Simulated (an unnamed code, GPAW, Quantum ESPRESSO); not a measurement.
# Monolayer T-MnBr2: surface electronic structure

Wanted: the bands by layer, the work function or ionisation potential, and valence spectra of monolayer T-MnBr2.

Main program and level: unnamed code, Quantum ESPRESSO 7.5 and GPAW 26.7.0; DFT, LDA, plane-wave PAW, default files, scalar-relativistic, in the first sound run; inputs show where later runs differ.

The database entry behind the starting cell has ideal inner coordinates that were not refined, so it need not match the best structure at ambient conditions.

## (1) The structure

Symmetry: P-3m1, No. 164, trigonal system. The conventional cell has a = 3.820 Å, b = 3.820 Å, c = 6.190 Å, α = 90.00°, β = 90.00°, γ = 120.00°. Nearest to Br lie 3 Mn at 2.69 Å. Nearest to Mn lie 6 Br at 2.69 Å. Farther neighbours and most contacts between anions are not listed.

## (2) The crystal that the slab is cut from

The crystal itself, as given and without relaxation, is the reference for what the surface changes.

Contents of input.yaml:

```yaml
crystal:
  lattice:
    - [3.82, 0.0, 0.0]
    - [-1.91, 3.3082170425, 0.0]
    - [0.0, 0.0, 6.19]
  atoms:
    - { symbol: Br, position: [0.6666666667, 0.3333333333, 0.75] }
    - { symbol: Br, position: [0.3333333333, 0.6666666667, 0.25] }
    - { symbol: Mn, position: [0.0, 0.0, 0.0], spin: 4.0 }
magnetization:
  spin_polarized: true
kpoints:
  mp_grid: { grid: [12, 12, 6] }
scf:
  occupations: { method: fermi_dirac, width: 0.02 }
  n_extra_bands: 12
hamiltonian:
  xc: lda
  pseudopotentials: { kind: paw }
output:
  forces: true
  stress: true
  efg: { contact_densities: true }
  dos:
    projected: true
    de: 0.05
    e_range: [-30, 12]
    nscf_kmesh: { grid: [12, 12, 6] }
```

The run is started by

```console
$ dft run input.yaml --threads 8 --pin off --max-ram 14336MiB --backend cpu --events-out ev --progress --plain --runs-dir out
```

Numbers of over 12 decimals in the logs are rounded to 6 here.

What it wrote:

```text
scf.n_extra_bands = 12 over 15 filled bands (N_el = 29.0): the run solves 27 bands
Engine: dft, aarch64-unknown-linux-gnu
Pseudopotentials: kind: paw
Pseudopotential: Br, paw, valence charge 7, recommended cutoff 420 eV (normal), Br.paw
Pseudopotential: Mn, paw, valence charge 15, recommended cutoff 420 eV (normal), Mn.paw
Functional definition: SPW92
  exchange = slater_x
  correlation = pw_c
Crystal: 3 atoms, lattice volume = 78.225 Å³
Basis set: ecut = 420 eV, 1521 PW (Γ)
Bands: 27, of which v1, the nominal top of the filled ones, is band 15 counted from 1 (14 counted from 0)
Symmetry: 12 space group operations
Space group: P-3m1 (ITA 164), of the structure as read, at distance tolerance 4.3e-5 Å
Magnetic group: BNS 164.85 (UNI 1315), of the structure as read, at distance tolerance 4.3e-5 Å
k-points: 100 of 864
Non-local potential: Br, projectors of the file, l = 0: 2, l = 1: 2, l = 2: 2
Non-local potential: Mn, projectors of the file, l = 0: 3, l = 1: 2, l = 2: 3, l = 3: 1
PAW form: soft (Blöchl's): semilocal exchange-correlation on the pseudo side does not see the compensation charge
PAW frozen core: Br, regenerated for the run's functional, and the local potential with it (the file was generated under x = pbe(κ = 0.804, μ = 0.219515), c = pbe(β = 0.066725))
PAW frozen core: Mn, regenerated for the run's functional, and the local potential with it (the file was generated under x = pbe(κ = 0.804, μ = 0.219515), c = pbe(β = 0.066725))
PAW one-centre angular grid: Br, 110 points (default); XC on 64 Gauss nodes
PAW one-centre angular grid: Mn, 590 points (default); XC on 64 Gauss nodes
Initial density: superposition of atomic densities (chi_scale 0.1, normalization cell, long waves kept (reshape's long-wave potential 0.18 eV rms))
Starting moments: Σ|m| = 4 μB on 1 of 3 sites
Initial wavefunctions: pseudopotential atomic-orbital guess
Functional: x = slater, c = lda
SCF iter   1: F=—  HF=-9232.222282 eV  |F-HF|=—  |Δ(HF+E_count)|=         —  Δρ=9.34e-2 (↑7.42e-2 ↓9.34e-2)  dr2=3.44e1  dr2_m=1.11e-1  M=3.466 μB ∫|m|=3.471 μB  β_m=0.30  ethr=3.10e-3  ⟨swp⟩=5.9  Hψ=25702  notcnv=0  defer=71
Mixer restart at iter 1: flushing history
preconditioner: auto → Kerker (q_TF=auto, 2.312 Å⁻¹)  [metal: Δε(μ)=0.002 eV  Ē_g=12.318 eV  σ=0.020 eV  W_gap=0.02  n_scr=22 (ndim 8)  ℏωp=19.2 eV  f_vac=0.023  D(μ)=7.53/eV (n_scr^D=98)]
spin=Collinear: Kerker preconditioning applied to the charge; magnetization (m = ρ↑ − ρ↓) channel mixes plain (no charge-response kernel on spin).
SCF iter   2: F=—  HF=-9231.533838 eV  |F-HF|=—  |Δ(HF+E_count)|=   6.88e-1  Δρ=4.55e-2 (↑4.55e-2 ↓2.53e-2)  dr2=4.33e0  dr2_m=6.86e-1  M=4.999 μB ∫|m|=5.001 μB  β_m=0.33  ethr=3.10e-3  ⟨swp⟩=3.1  Hψ=12736  notcnv=0  defer=986
preconditioner: auto → Resta (q_TF=auto, 2.312 Å⁻¹)  ε∞=3.3  [insulator: Δε(μ)=0.135 eV  Ē_g=12.635 eV  σ=0.020 eV  W_gap=0.92  n_scr=22 (ndim 8)  ℏωp=19.2 eV  f_vac=0.015  D(μ)=0.04/eV (n_scr^D=0)  ε∞_Penn≈3.3]
spin=Collinear: Resta preconditioning applied to the charge; magnetization (m = ρ↑ − ρ↓) channel mixes plain (no charge-response kernel on spin).
SCF iter   3: F=—  HF=-9230.793940 eV  |F-HF|=—  |Δ(HF+E_count)|=   7.40e-1  Δρ=2.41e-2 (↑2.41e-2 ↓2.04e-2)  dr2=9.41e-1  dr2_m=2.94e-1  M=5.000 μB ∫|m|=5.002 μB  β_m=0.53  ethr=3.10e-3  ⟨swp⟩=2.3  Hψ=8311  notcnv=0  defer=1268
SCF iter   4: F=—  HF=-9230.460840 eV  |F-HF|=—  |Δ(HF+E_count)|=   3.33e-1  Δρ=1.11e-2 (↑3.77e-3 ↓1.11e-2)  dr2=7.23e-2  dr2_m=2.98e-2  M=5.000 μB ∫|m|=5.001 μB  β_m=0.70  ethr=3.10e-3  ⟨swp⟩=2.4  Hψ=8178  notcnv=0  defer=1234
SCF iter   5: F=—  HF=-9230.495629 eV  |F-HF|=—  |Δ(HF+E_count)|=         —  Δρ=5.64e-3 (↑1.06e-3 ↓5.64e-3)  dr2=3.35e-2  dr2_m=4.79e-3  M=5.000 μB ∫|m|=5.001 μB  β_m=0.70  ethr=2.49e-4  ⟨swp⟩=2.1  Hψ=7878  notcnv=0  defer=1255
Mixer restart at iter 5: flushing history
SCF iter   6: F=—  HF=-9230.497738 eV  |F-HF|=—  |Δ(HF+E_count)|=   2.11e-3  Δρ=4.19e-3 (↑4.19e-3 ↓7.67e-4)  dr2=6.28e-3  dr2_m=3.72e-3  M=5.000 μB ∫|m|=5.001 μB  β_m=0.66  ethr=1.15e-4  ⟨swp⟩=2.4  Hψ=9587  notcnv=0  defer=1255
SCF iter   7: F=—  HF=-9230.493130 eV  |F-HF|=—  |Δ(HF+E_count)|=   4.61e-3  Δρ=1.11e-3 (↑2.25e-4 ↓1.11e-3)  dr2=1.36e-3  dr2_m=1.76e-4  M=5.000 μB ∫|m|=5.001 μB  β_m=0.68  ethr=2.17e-5  ⟨swp⟩=2.1  Hψ=10294  notcnv=0  defer=1254
SCF iter   8: F=—  HF=-9230.492854 eV  |F-HF|=—  |Δ(HF+E_count)|=   2.75e-4  Δρ=2.40e-4 (↑1.13e-4 ↓2.40e-4)  dr2=3.81e-5  dr2_m=1.83e-5  M=5.000 μB ∫|m|=5.001 μB  β_m=0.84  ethr=4.70e-6  ⟨swp⟩=2.0  Hψ=7434  notcnv=0  defer=1254
SCF iter   9: F=—  HF=-9230.492858 eV  |F-HF|=—  |Δ(HF+E_count)|=   3.42e-6  Δρ=5.50e-5 (↑2.64e-5 ↓5.50e-5)  dr2=2.45e-6  dr2_m=9.28e-7  M=5.000 μB ∫|m|=5.001 μB  β_m=0.92  ethr=1.32e-7  ⟨swp⟩=1.6  Hψ=6353  notcnv=0  defer=1254
SCF iter  10: F=—  HF=-9230.492858 eV  |F-HF|=—  |Δ(HF+E_count)|=   5.52e-7  Δρ=1.10e-5 (↑3.80e-6 ↓1.10e-5)  dr2=1.95e-7  dr2_m=1.59e-8  M=5.000 μB ∫|m|=5.001 μB  β_m=0.96  ethr=8.43e-9  ⟨swp⟩=2.4  Hψ=7141  notcnv=0  defer=1254
SCF iter  11: F=—  HF=-9230.492858 eV  |F-HF|=—  |Δ(HF+E_count)|=   2.96e-8  Δρ=1.12e-6 (↑1.12e-6 ↓7.62e-7)  dr2=4.58e-9  dr2_m=5.40e-11  M=5.000 μB ∫|m|=5.001 μB  β_m=0.97  ethr=6.71e-10  ⟨swp⟩=1.7  Hψ=6447  notcnv=0  defer=1254
SCF iter  12: F=-9230.492858 eV  HF=-9230.492858 eV  |F-HF|=2.73e-11  |Δ(HF+E_count)|=   1.60e-9  Δρ=2.15e-7 (↑1.64e-7 ↓2.15e-7)  dr2=1.24e-10  dr2_m=1.48e-12  M=5.000 μB ∫|m|=5.001 μB  ethr=1.58e-11  ⟨swp⟩=9.4  Hψ=30986  notcnv=0
SCF 1 converged in 12 iterations: F = -9230.492858 eV  dr2 = 1.24e-10
  greatest PAW one-centre occupation: 1.004 electrons in one spin orbital (limit 2), on the Mn atom at site 2 (counted from 0), in its partial waves of l = 1
NSCF: frozen V_eff on 100 k-points
SCF converged after 12 iterations
Magnetization: 5.0000 μB (17.0000 up, 12.0000 down)
Absolute magnetization: 5.0001 μB (∫|ρ↑−ρ↓|, with the PAW one-centre terms)
Spin contamination: 0.0060 ħ² per cell (⟨S²⟩ above its minimum at these occupations)
Per-site moments (μB) at R_I (Å): [(0.121653, 1.111371), (0.121653, 1.111371), (4.383184, 1.111371)]
Free energy (F): -9230.492858 eV
Harris-Foulkes:  -9230.492858 eV  (|F-HF|=2.73e-11)
Internal energy: -9230.492858 eV  (E = F + TS)
E sigma→0 (E₀):  -9230.492858 eV
Fermi energy:    5.548752 eV
--- Per-component energies (eV) ---
  E_band       = -398.981600
  E_kinetic    = 565.364032
  E_local      = -3583.112418  (includes V_loc(G=0)·N_el)
  E_nonlocal   = 401.246897
  E_hartree    = 1450.631938
  E_xc         = -630.945184
  E_vxc        = -349.346177  (∫ρ·V_xc dr)
  E_paw        = -5571.466629  (= ΣΔE_a)
  E_vpaw       = -334.397206  (= ΣTr[D̂ρ^β])
  E_aug_tail   = -0.000011  (compensation charges beyond the density's cutoff)
  E_ewald      = -1863.008460
  E_core_change = 0.796976  (= ΣΔE_core)
  E_smearing   = -0.000000  (= −TS)
  E_closure    = -0.000000  (closes the sum)
  Σ components = -9230.492858   (vs F -9230.492858, Δ=0.00e0)
--- Forces (eV/Å), atoms counted from 1 ---
  atom   1  Br     0.00000000     0.00000000     0.54615571
  atom   2  Br    -0.00000000    -0.00000000    -0.54615571
  atom   3  Mn    -0.00000000     0.00000000     0.00000000
  max |Σ_I F_I| component: 1.85e-17 eV/Å
--- Stress (GPa, compression-positive) ---
       -3.449496       0.000000       0.000000
        0.000000      -3.449496       0.000000
        0.000000       0.000000      -3.691674
  P = ⅓ Tr σ = -3.5302 GPa (-35.302 kbar)
--- PAW observables at the nuclei: V_zz in 10²¹ V/m², potentials from the cell's mean, atoms counted from 1 ---
  atom   1  Br V_zz =    -1.758226   η = 0.0000   by run symmetry: allowed
            electrostatic potential = -4907.299108 V   contact ρ = 291867.971907 e/Å³   contact ρ_s (e/Å³): all electrons +2.085047, valence +1.958160
  atom   2  Br V_zz =    -1.758226   η = 0.0000   by run symmetry: allowed
            electrostatic potential = -4907.299108 V   contact ρ = 291867.971907 e/Å³   contact ρ_s (e/Å³): all electrons +2.085047, valence +1.958160
  atom   3  Mn V_zz =    -0.048013   η = 0.0000   by run symmetry: allowed
            electrostatic potential = -3025.487445 V   contact ρ = 87265.127635 e/Å³   contact ρ_s (e/Å³): all electrons -2.835981, valence +6.668570
--- Band table (eV; the first three rows and the last of 200) ---
  k-point 0 ↑: bands = [... 11 lower, 3.0022, 3.5051, 3.5051, 3.6399, 4.8818, 4.8818, 7.5197, 9.4157, ... 8 higher]
  k-point 1 ↑: bands = [... 11 lower, 2.9265, 3.3655, 3.4709, 3.4709, 4.9176, 4.9176, 7.8889, 9.4495, ... 8 higher]
  k-point 2 ↑: bands = [... 11 lower, 2.7451, 3.1534, 3.4060, 3.4060, 4.9854, 4.9854, 8.6241, 9.4827, ... 8 higher]
  k-point 99 ↓: bands = [... 11 lower, 2.7891, 6.7407, 6.8383, 6.8383, 7.7166, 7.7166, 11.0593, 11.4585, ... 8 higher]
```

Elapsed: 6.3 s, on 8 threads of Arm Neoverse V2, shared host; peak memory 0.67 GiB.

In the SCF lines HF is the Harris–Foulkes energy and dr2 the Hartree energy of the density residual, in eV; the loop may stop once dr2 is under the threshold and the program's other checks hold. Hψ counts applications of the Hamiltonian.

Numbers from this step:

- free energy: -9230.4929 eV
- Fermi energy: 5.549 eV
- magnetization: 5.000 μB
- absolute magnetization: 5.000 μB
- site moments: 0.1217, 0.1217, 4.383 μB
- symmetry operations: 12
- pressure: -3.530 GPa
- gap on the k-mesh: 1.089 eV
- zero of energy: valence-band maximum
- share of occupied states in no projected shell: 0.0078 of the occupied states in the window

This run's widths, added to any smearing of the DOS itself: Gaussian 0.35 eV, Lorentzian 0.1 eV plus 0.08 an eV of depth. Table of intensity by binding energy, zero at the valence-band maximum; values in % of the maximum within 13 eV:

```
binding energy (eV)  21.2 eV  60 eV  250 eV  1486.7 eV  5414.7 eV
                 -1     1.44   1.14    1.24       1.56       1.65
                  0     21.0   19.0    19.9       20.9       19.7
                  1     14.5   14.1    14.6       14.6       13.7
                  2     86.3   99.1    99.3       85.0       74.9
                  3     79.5   36.5    45.4       80.2       82.8
                  4     63.8   26.8    34.6       65.9       70.1
                  5     27.1   7.81    11.9       29.8       34.0
                  6     3.79   1.47    2.03       4.38       5.21
                  7     1.51  0.700   0.956       2.05       2.76
                  8    0.848  0.450   0.645       1.51       2.35
                  9    0.551  0.343   0.538       1.45       2.56
                 10    0.389  0.304   0.543       1.69       3.31
                 11    0.290  0.324   0.672       2.37       4.96
                 12        -  0.445    1.06       4.10       8.91
                 13        -  0.894    2.35       9.58       21.3
                 14        -   3.16    8.68       36.2       81.0
                 15        -   4.35    12.2       51.6        115
                 16        -   1.19    3.30       13.8       30.8
```

Recipe: projected DOS times atomic cross section and asymmetry factor (unpolarised light, 54.7° from the beam), occupied states only, Fermi edge at 77 K, a Lorentzian width of 0.1 eV growing by 0.08 eV per eV of binding energy, and a resolution of 0.35 eV. Curves are cut 10 eV under the photon energy, above any shell that the free atom's threshold puts out of reach, or at the lower edge of the window: 11.2 eV at 21.2 eV, 16.9 eV at 60 eV, 16.9 eV at 250 eV, 16.9 eV at 1486.7 eV and 16.9 eV at 5414.7 eV. Matrix elements of the solid and inelastic losses aren't modelled, nor non-dipole terms, which matter above 3 keV.

How the area divides among the shells (%):

```
shell  21.2 eV  60 eV  250 eV  1486.7 eV  5414.7 eV
Br 4s      0.0    4.3    11.4       29.8       49.4
Br 4p     84.6    7.5    23.5       59.5       47.9
Mn 3d     15.3   87.9    64.6        9.6        1.2
```

Cross sections used, in Mb an electron:

```
shell  21.2 eV  60 eV  250 eV  1486.7 eV  5414.7 eV
Br 4s        -  0.093   0.023     0.0013     9.5e-5
Br 4p      3.2  0.057   0.016     8.7e-4     3.2e-5
Mn 3d      1.2    1.3   0.091     2.8e-4     1.6e-6
```

This run is spin-polarised, with a net moment of 5.00 μB a cell.

(Part 1 of 8 ends here.)

[Logs are printed without paths, hosts, clocks, repeated set-up lines and the standing remarks that a program may print on its own settings, such as how far it seeks lower states.]

[Hosts, paths, dates, database ids (printed as entryN), source tags and the programs' standing remarks are cut or masked in the printed files.]

[Maps of the electrostatic potential energy from the unnamed code leave out the sawtooth potential of an applied field or a dipole correction, so their vacuum need not be flat; work functions include it.]
